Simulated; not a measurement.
# Cost against accuracy in the optics of SiO2

Settings are changed, step by step, from a base run on SiO2.

Calculated with an electronic-structure code; DFT, LDA, plane-wave PAW, default files, scalar-relativistic, independent-particle optical response without local fields.

## Step 1: Set-up

The structure is monoclinic, space group C2 (No. 5). Conventional cell: a = 8.515 Å, b = 4.917 Å, c = 5.407 Å, α = 90.00°, β = 90.00°, γ = 90.00°. Si has 4 O at 1.60 to 1.62 Å nearest. Si has 4 O at 1.61 Å nearest. Nearest to O lie 2 Si at 1.61 to 1.62 Å. Nearest to O lie 2 Si at 1.60 to 1.61 Å. Nearest to O lie 2 Si at 1.61 Å. Farther neighbours and most contacts between anions are not listed.

## Step 2: Spectrum

The spectrum is a sum over vertical transitions between filled and empty bands at the fixed density, so many empty bands are needed.

File input.yaml:

```yaml
crystal:
  lattice:
    - [4.2573816869, -2.4585013378, 0.0]
    - [4.2573816869, 2.4585013378, 0.0]
    - [0.0, 0.0, 5.407]
  atoms:
    - { symbol: Si, position: [0.0, 0.5299, 0.8333] }
    - { symbol: Si, position: [0.52995, 0.47005, 0.5] }
    - { symbol: Si, position: [0.4701, 0.0, 0.1667] }
    - { symbol: O, position: [0.7321, 0.854, 0.9507] }
    - { symbol: O, position: [0.4139, 0.7329, 0.2853] }
    - { symbol: O, position: [0.146, 0.2679, 0.0493] }
    - { symbol: O, position: [0.5863, 0.1464, 0.3807] }
    - { symbol: O, position: [0.8536, 0.4137, 0.6193] }
    - { symbol: O, position: [0.2671, 0.5861, 0.7147] }
kpoints:
  mp_grid: { grid: [6, 6, 5] }
scf:
  occupations: { method: fixed }
hamiltonian:
  xc: lda
  pseudopotentials: { kind: paw }
output:
  optics:
    e_range: [0, 14]
    de: 0.05
    sigma: 0.1
    nscf_kmesh: { grid: [6, 6, 4] }
    bands: { spectra_wanted_up_to: 14 }
```

Started as:

```sh
> dft run input.yaml --threads 4 --pin off --max-ram 8192MiB --backend cpu --events-out ev --progress --plain --runs-dir out
```

Numbers of over 12 decimals in the logs are rounded to 6 here.

The log of the run:

```text
[...]
Crystal: 9 atoms, lattice volume = 113.188 Å³
Basis set: ecut = 420 eV, 2209 PW (Γ)
Bands: 33, of which v1, the nominal top of the filled ones, is band 24 counted from 1 (23 counted from 0)
[...]
Space group: C2 (ITA 5), of the structure as read, at distance tolerance 4.8e-5 Å
k-points: 55 of 180 (time reversal used)
[...]
preconditioner: auto → Resta (q_TF=auto, 2.365 Å⁻¹)  ε∞=3.1  [insulator: Δε(μ)=5.582 eV  Ē_g=16.585 eV  n_scr=22 (ndim 8)  ℏωp=24.2 eV  f_vac=0.113  ε∞_Penn≈3.1]
[...]
SCF 1 converged in 10 iterations: F = -5168.149600 eV  dr2 = 9.85e-12
[...]
SCF converged after 10 iterations
Free energy (F): -5168.149600 eV
[...]
Fermi energy:    2.195950 eV
[...]
(head of the table of spectra)
# eps_inf(xx yy zz) = 2.624317 2.625894 2.640300
# eps_inf_bands = all
# eps_inf_summed_bands(xx yy zz) = 2.503145 2.504824 2.520648
# eps_inf_completed(xx yy zz) = 2.624317 2.625894 2.640300
# k_sum = mesh_cells
# eps2_relative_error = 0.0011
# eps_inf_relative_error = 0.0053
# f_sum_n_eff(xx yy zz) = 25.234967 25.238183 25.305762 of n_electrons = 48.000000
# f_sum_n_eff_momentum_only(xx yy zz) = 27.671203 27.676137 27.769317
# n_bands = 57
# n_bands_set_by = photon_energy
# valid_up_to_ev = 22.108568
# evaluated_top_ev = 44.350000
# all_electron_strengths = true
# band_completion = completed
# lanczos_steps = 7
# wanted_up_to_ev = 14.000000
# change_inside_cells = 0.0004 (estimated)
```

It took 89 s on 4 threads of Intel Xeon at 2.50GHz (Skylake/Cascade Lake), shared host; peak memory 1.5 GiB.

This step gave:

```
electronic dielectric constant ε∞, mean over x, y and z (by symmetry where fewer were run) : 2.630
absorption onset, first axis (α over 10⁴ cm⁻¹, or the direct gap if that lies higher)      : 7.150 eV
main peak of Im epsilon, first axis                                                        : 10.05 eV
least direct gap on the mesh                                                               : 6.069 eV
bands summed                                                                               : 57
spectra valid up to                                                                        : 22.11 eV
program's estimate of the k-sum error in Im epsilon                                        : 0.11 %
electrons in the f-sum                                                                     : 25.23
```

The Im ε has structure finer than the step of the table below, so its rows give means over 0.25 eV, whole bins alone (the curve runs from 0 to 14 eV). Peaks (eV: height): E ∥ x 10.050: 4.16, 12.000: 2.84; E ∥ y 10.050: 4.13, 12.000: 2.86; E ∥ z 9.600: 3.74, 10.650: 3.28, 11.550: 3.43, 12.650: 2.82.

The Im ε by photon energy; means over each step:

| photon energy (eV) | E ∥ x | E ∥ y | E ∥ z |
| --- | --- | --- | --- |
| 5.75 | 0 | 0 | 0 |
| 6.00 | 4.4e-4 | 6.0e-4 | 2.6e-5 |
| 6.25 | 0.00252 | 0.00300 | 5.7e-4 |
| 6.50 | 0.00487 | 0.00546 | 0.00235 |
| 6.75 | 0.0132 | 0.0150 | 0.00571 |
| 7.00 | 0.0325 | 0.0355 | 0.0149 |
| 7.25 | 0.156 | 0.153 | 0.160 |
| 7.50 | 0.427 | 0.425 | 0.450 |
| 7.75 | 0.600 | 0.599 | 0.633 |
| 8.00 | 0.741 | 0.742 | 0.783 |
| 8.25 | 0.875 | 0.877 | 0.932 |
| 8.50 | 1.03 | 1.03 | 1.11 |
| 8.75 | 1.27 | 1.29 | 1.48 |
| 9.00 | 1.93 | 1.95 | 2.88 |
| 9.25 | 2.49 | 2.50 | 3.36 |
| 9.50 | 2.80 | 2.80 | 3.63 |
| 9.75 | 3.58 | 3.56 | 3.58 |
| 10.00 | 4.06 | 4.04 | 2.74 |
| 10.25 | 3.66 | 3.69 | 2.52 |
| 10.50 | 3.36 | 3.42 | 2.98 |
| 10.75 | 2.98 | 3.02 | 2.86 |
| 11.00 | 2.56 | 2.57 | 2.44 |
| 11.25 | 2.52 | 2.50 | 2.29 |
| 11.50 | 2.40 | 2.36 | 3.14 |
| 11.75 | 2.73 | 2.74 | 2.72 |
| 12.00 | 2.78 | 2.80 | 2.46 |
| 12.25 | 2.59 | 2.61 | 2.36 |
| 12.50 | 2.48 | 2.50 | 2.59 |
| 12.75 | 2.28 | 2.27 | 2.69 |
| 13.00 | 2.23 | 2.22 | 2.13 |
| 13.25 | 2.46 | 2.47 | 1.88 |
| 13.50 | 2.25 | 2.25 | 1.83 |
| 13.75 | 2.11 | 2.10 | 2.08 |

## Step 3: Scissors of 0.4 eV

The gap is opened by hand; the transitions move up and the static response falls.

Changes to input.yaml since step 2:

```diff
@@ -27,2 +27,3 @@
     sigma: 0.1
+    scissors: 0.4
     nscf_kmesh: { grid: [6, 6, 4] }
```

The log of the run:

```text
[...]
Crystal: 9 atoms, lattice volume = 113.188 Å³
Basis set: ecut = 420 eV, 2209 PW (Γ)
Bands: 33, of which v1, the nominal top of the filled ones, is band 24 counted from 1 (23 counted from 0)
[...]
k-points: 55 of 180 (time reversal used)
[...]
SCF 1 converged in 10 iterations: F = -5168.149600 eV  dr2 = 9.85e-12
[...]
SCF converged after 10 iterations
Free energy (F): -5168.149600 eV
[...]
Fermi energy:    2.195950 eV
[...]
(head of the table of spectra)
# eps_inf(xx yy zz) = 2.576613 2.578045 2.591989
# eps_inf_bands = all
# eps_inf_summed_bands(xx yy zz) = 2.451659 2.453268 2.468838
# eps_inf_completed(xx yy zz) = 2.576613 2.578045 2.591989
# k_sum = mesh_cells
# eps2_relative_error = 0.0011
# eps_inf_relative_error = 0.0046
# f_sum_n_eff(xx yy zz) = 24.936917 24.940614 25.033817 of n_electrons = 48.000000
# f_sum_n_eff_momentum_only(xx yy zz) = 27.410087 27.415523 27.544803
# n_bands = 56
# n_bands_set_by = photon_energy
# valid_up_to_ev = 22.496412
# evaluated_top_ev = 44.500000
# all_electron_strengths = true
# band_completion = completed
# lanczos_steps = 8
# wanted_up_to_ev = 14.000000
# change_inside_cells = 0.0004 (estimated)
```

It took 92 s on 4 threads; peak memory 1.5 GiB.

Read-outs, printed or worked out from the files:

- electronic dielectric constant ε∞, mean over x, y and z (by symmetry where fewer were run): 2.582
- absorption onset, first axis (α over 10⁴ cm⁻¹, or the direct gap if that lies higher): 7.538 eV
- main peak of Im epsilon, first axis: 10.45 eV
- least direct gap on the mesh: 6.469 eV
- bands summed: 56
- spectra valid up to: 22.50 eV
- electrons in the f-sum: 24.94

The runs together, line E ∥ x. Im ε, E ∥ x against photon energy; read off at these points:

| photon energy (eV) | base run | scissors of 0.4 eV |
| --- | --- | --- |
| 6.00 | 2.4e-4 | 0 |
| 6.50 | 0.00473 | 0.00113 |
| 7.00 | 0.0315 | 0.00616 |
| 7.50 | 0.433 | 0.0413 |
| 8.00 | 0.742 | 0.508 |
| 8.50 | 1.03 | 0.793 |
| 9.00 | 1.97 | 1.09 |
| 9.50 | 2.77 | 2.20 |
| 10.00 | 4.11 | 2.95 |
| 10.50 | 3.33 | 4.08 |
| 11.00 | 2.54 | 3.25 |
| 11.50 | 2.32 | 2.45 |
| 12.00 | 2.84 | 2.47 |
| 12.50 | 2.52 | 2.74 |
| 13.00 | 2.22 | 2.45 |
| 13.30 | 2.56 | 2.23 |
| 13.50 | 2.25 | 2.25 |
| 14.00 | 2.47 | 2.06 |

ε∞ goes from 2.63 to 2.58, the least direct gap goes from 6.07 to 6.47 eV, the onset goes from 7.15 to 7.54 eV and the main peak goes from 10.0 to 10.4 eV, at about the same cost.

## Step 4: Scissors of 0.8 eV

Changes to input.yaml since step 3:

```diff
@@ -27,3 +27,3 @@
     sigma: 0.1
-    scissors: 0.4
+    scissors: 0.8
     nscf_kmesh: { grid: [6, 6, 4] }
```

The log of the run:

```text
[...]
Crystal: 9 atoms, lattice volume = 113.188 Å³
Basis set: ecut = 420 eV, 2209 PW (Γ)
Bands: 33, of which v1, the nominal top of the filled ones, is band 24 counted from 1 (23 counted from 0)
[...]
k-points: 55 of 180 (time reversal used)
[...]
SCF 1 converged in 10 iterations: F = -5168.149600 eV  dr2 = 9.85e-12
[...]
SCF converged after 10 iterations
Free energy (F): -5168.149600 eV
[...]
Fermi energy:    2.195950 eV
[...]
(head of the table of spectra)
# eps_inf(xx yy zz) = 2.532127 2.533592 2.546616
# eps_inf_bands = all
# eps_inf_summed_bands(xx yy zz) = 2.402851 2.404394 2.419467
# eps_inf_completed(xx yy zz) = 2.532127 2.533592 2.546616
# k_sum = mesh_cells
# eps2_relative_error = 0.0012
# eps_inf_relative_error = 0.0047
# f_sum_n_eff(xx yy zz) = 24.625809 24.629806 24.730339 of n_electrons = 48.000000
# f_sum_n_eff_momentum_only(xx yy zz) = 27.139484 27.145196 27.286174
# n_bands = 55
# n_bands_set_by = photon_energy
# valid_up_to_ev = 22.673431
# evaluated_top_ev = 44.100000
# all_electron_strengths = true
# band_completion = completed
# lanczos_steps = 8
# wanted_up_to_ev = 14.000000
# change_inside_cells = 0.0004 (estimated)
```

Wall time 89 s (4 threads); peak memory 1.4 GiB; 5.8 min of CPU time.

This step gave:

| Item | Value |
| --- | --- |
| electronic dielectric constant ε∞, mean over x, y and z (by symmetry where fewer were run) | 2.537 |
| absorption onset, first axis (α over 10⁴ cm⁻¹, or the direct gap if that lies higher) | 7.928 eV |
| main peak of Im epsilon, first axis | 10.85 eV |
| least direct gap on the mesh | 6.869 eV |
| bands summed | 55 |
| spectra valid up to | 22.67 eV |
| program's estimate of the k-sum error in Im epsilon | 0.12 % |
| electrons in the f-sum | 24.63 |

The runs together, line E ∥ x. Table of Im ε, E ∥ x by photon energy; read off at these points:

| photon energy (eV) | base run | scissors of 0.8 eV |
| --- | --- | --- |
| 6.000 | 2.4e-4 | 0 |
| 6.250 | 0.00256 | 0 |
| 6.500 | 0.00473 | 0 |
| 6.750 | 0.0123 | 6.4e-5 |
| 7.000 | 0.0315 | 0.00217 |
| 7.250 | 0.139 | 0.00419 |
| 7.500 | 0.433 | 0.00924 |
| 7.750 | 0.601 | 0.0279 |
| 8.000 | 0.742 | 0.0843 |
| 8.250 | 0.873 | 0.390 |
| 8.500 | 1.03 | 0.570 |
| 8.750 | 1.25 | 0.714 |
| 9.000 | 1.97 | 0.845 |
| 9.250 | 2.51 | 0.994 |
| 9.500 | 2.77 | 1.19 |
| 9.750 | 3.63 | 1.78 |
| 10.000 | 4.11 | 2.37 |
| 10.050 | 4.16 | 2.51 |
| 10.250 | 3.56 | 2.71 |
| 10.500 | 3.33 | 3.37 |
| 10.750 | 2.98 | 4.03 |
| 10.850 | 2.72 | 4.16 |
| 11.000 | 2.54 | 3.70 |
| 11.250 | 2.54 | 3.41 |
| 11.500 | 2.32 | 3.13 |
| 11.750 | 2.81 | 2.62 |
| 12.000 | 2.84 | 2.51 |
| 12.250 | 2.60 | 2.36 |
| 12.500 | 2.52 | 2.73 |
| 12.750 | 2.25 | 2.79 |
| 13.000 | 2.22 | 2.65 |
| 13.250 | 2.51 | 2.48 |
| 13.300 | 2.56 | 2.52 |
| 13.500 | 2.25 | 2.27 |
| 13.750 | 2.04 | 2.23 |
| 14.000 | 2.47 | 2.41 |

ε∞ goes from 2.63 to 2.54, the least direct gap goes from 6.07 to 6.87 eV, the onset goes from 7.15 to 7.93 eV and the main peak goes from 10.0 to 10.8 eV, at about the same cost.

## Step 5: Scissors of 1.2 eV

A scissors shift moves all empty bands up rigidly, as a cheap stand-in for the quasiparticle correction.

Changes to input.yaml since step 4:

```diff
@@ -27,3 +27,3 @@
     sigma: 0.1
-    scissors: 0.8
+    scissors: 1.2
     nscf_kmesh: { grid: [6, 6, 4] }
```

The log of the run:

```text
[...]
Crystal: 9 atoms, lattice volume = 113.188 Å³
Basis set: ecut = 420 eV, 2209 PW (Γ)
Bands: 33, of which v1, the nominal top of the filled ones, is band 24 counted from 1 (23 counted from 0)
[...]
k-points: 55 of 180 (time reversal used)
[...]
SCF 1 converged in 10 iterations: F = -5168.149600 eV  dr2 = 9.85e-12
[...]
SCF converged after 10 iterations
Free energy (F): -5168.149600 eV
[...]
Fermi energy:    2.195950 eV
[...]
(head of the table of spectra)
# eps_inf(xx yy zz) = 2.489906 2.491304 2.503973
# eps_inf_bands = all
# eps_inf_summed_bands(xx yy zz) = 2.356144 2.357640 2.373071
# eps_inf_completed(xx yy zz) = 2.489906 2.491304 2.503973
# k_sum = mesh_cells
# eps2_relative_error = 0.0012
# eps_inf_relative_error = 0.0049
# f_sum_n_eff(xx yy zz) = 24.285792 24.290640 24.439057 of n_electrons = 48.000000
# f_sum_n_eff_momentum_only(xx yy zz) = 26.845441 26.851766 27.040853
# n_bands = 54
# n_bands_set_by = photon_energy
# valid_up_to_ev = 22.665687
# evaluated_top_ev = 44.250000
# all_electron_strengths = true
# band_completion = completed
# lanczos_steps = 8
# wanted_up_to_ev = 14.000000
# change_inside_cells = 0.0005 (estimated)
```

It took 91 s on 4 threads; peak memory 1.4 GiB.

Read-outs, printed or worked out from the files:

| Property | Result |
| --- | --- |
| electronic dielectric constant ε∞, mean over x, y and z (by symmetry where fewer were run) | 2.495 |
| absorption onset, first axis (α over 10⁴ cm⁻¹, or the direct gap if that lies higher) | 8.318 eV |
| main peak of Im epsilon, first axis | 11.25 eV |
| least direct gap on the mesh | 7.269 eV |
| bands summed | 54 |
| electrons in the f-sum | 24.29 |

The runs together, line E ∥ x. Im ε, E ∥ x against photon energy; read off at these points:

| photon energy (eV) | base run | scissors of 1.2 eV |
| --- | --- | --- |
| 6.00 | 2.4e-4 | 0 |
| 6.50 | 0.00473 | 0 |
| 7.00 | 0.0315 | 0 |
| 7.50 | 0.433 | 0.00293 |
| 8.00 | 0.742 | 0.0161 |
| 8.50 | 1.03 | 0.210 |
| 9.00 | 1.97 | 0.630 |
| 9.50 | 2.77 | 0.902 |
| 10.00 | 4.11 | 1.33 |
| 10.50 | 3.33 | 2.63 |
| 11.00 | 2.54 | 3.86 |
| 11.25 | 2.54 | 4.16 |
| 11.50 | 2.32 | 3.54 |
| 12.00 | 2.84 | 2.82 |
| 12.50 | 2.52 | 2.55 |
| 13.00 | 2.22 | 2.79 |
| 13.30 | 2.56 | 2.74 |
| 13.50 | 2.25 | 2.53 |
| 14.00 | 2.47 | 2.25 |

ε∞ goes from 2.63 to 2.50, the least direct gap goes from 6.07 to 7.27 eV, the onset goes from 7.15 to 8.32 eV and the main peak goes from 10.0 to 11.2 eV, at about the same cost.

## Step 6: Scissors of 1.6 eV

Changes to input.yaml since step 5:

```diff
@@ -27,3 +27,3 @@
     sigma: 0.1
-    scissors: 1.2
+    scissors: 1.6
     nscf_kmesh: { grid: [6, 6, 4] }
```

The log of the run:

```text
[...]
Crystal: 9 atoms, lattice volume = 113.188 Å³
Basis set: ecut = 420 eV, 2209 PW (Γ)
Bands: 33, of which v1, the nominal top of the filled ones, is band 24 counted from 1 (23 counted from 0)
[...]
k-points: 55 of 180 (time reversal used)
[...]
SCF 1 converged in 10 iterations: F = -5168.149600 eV  dr2 = 9.85e-12
[...]
SCF converged after 10 iterations
Free energy (F): -5168.149600 eV
[...]
Fermi energy:    2.195950 eV
[...]
(head of the table of spectra)
# eps_inf(xx yy zz) = 2.450538 2.451842 2.463853
# eps_inf_bands = all
# eps_inf_summed_bands(xx yy zz) = 2.311319 2.312766 2.329162
# eps_inf_completed(xx yy zz) = 2.450538 2.451842 2.463853
# k_sum = mesh_cells
# eps2_relative_error = 0.0012
# eps_inf_relative_error = 0.0050
# f_sum_n_eff(xx yy zz) = 23.926574 23.931915 24.159723 of n_electrons = 48.000000
# f_sum_n_eff_momentum_only(xx yy zz) = 26.526717 26.533043 26.806400
# n_bands = 53
# n_bands_set_by = photon_energy
# valid_up_to_ev = 22.522686
# evaluated_top_ev = 43.550000
# all_electron_strengths = true
# band_completion = completed
# lanczos_steps = 8
# wanted_up_to_ev = 14.000000
# change_inside_cells = 0.0005 (estimated)
```

It took 87 s on 4 threads; peak memory 1.4 GiB; 5.6 min of CPU time.

Read-outs, printed or worked out from the files:

- electronic dielectric constant ε∞, mean over x, y and z (by symmetry where fewer were run): 2.455
- absorption onset, first axis (α over 10⁴ cm⁻¹, or the direct gap if that lies higher): 8.710 eV
- main peak of Im epsilon, first axis: 11.65 eV
- least direct gap on the mesh: 7.669 eV
- bands summed: 53
- spectra valid up to: 22.52 eV
- electrons in the f-sum: 23.93

(Continued in part 2 of 2.)

[Logs are printed without paths, hosts, clocks, repeated set-up lines and the standing remarks that a program may print on its own settings, such as how far it seeks lower states.]

[Hosts, paths, dates, database ids (printed as entryN), source tags and the programs' standing remarks are cut or masked in the printed files.]
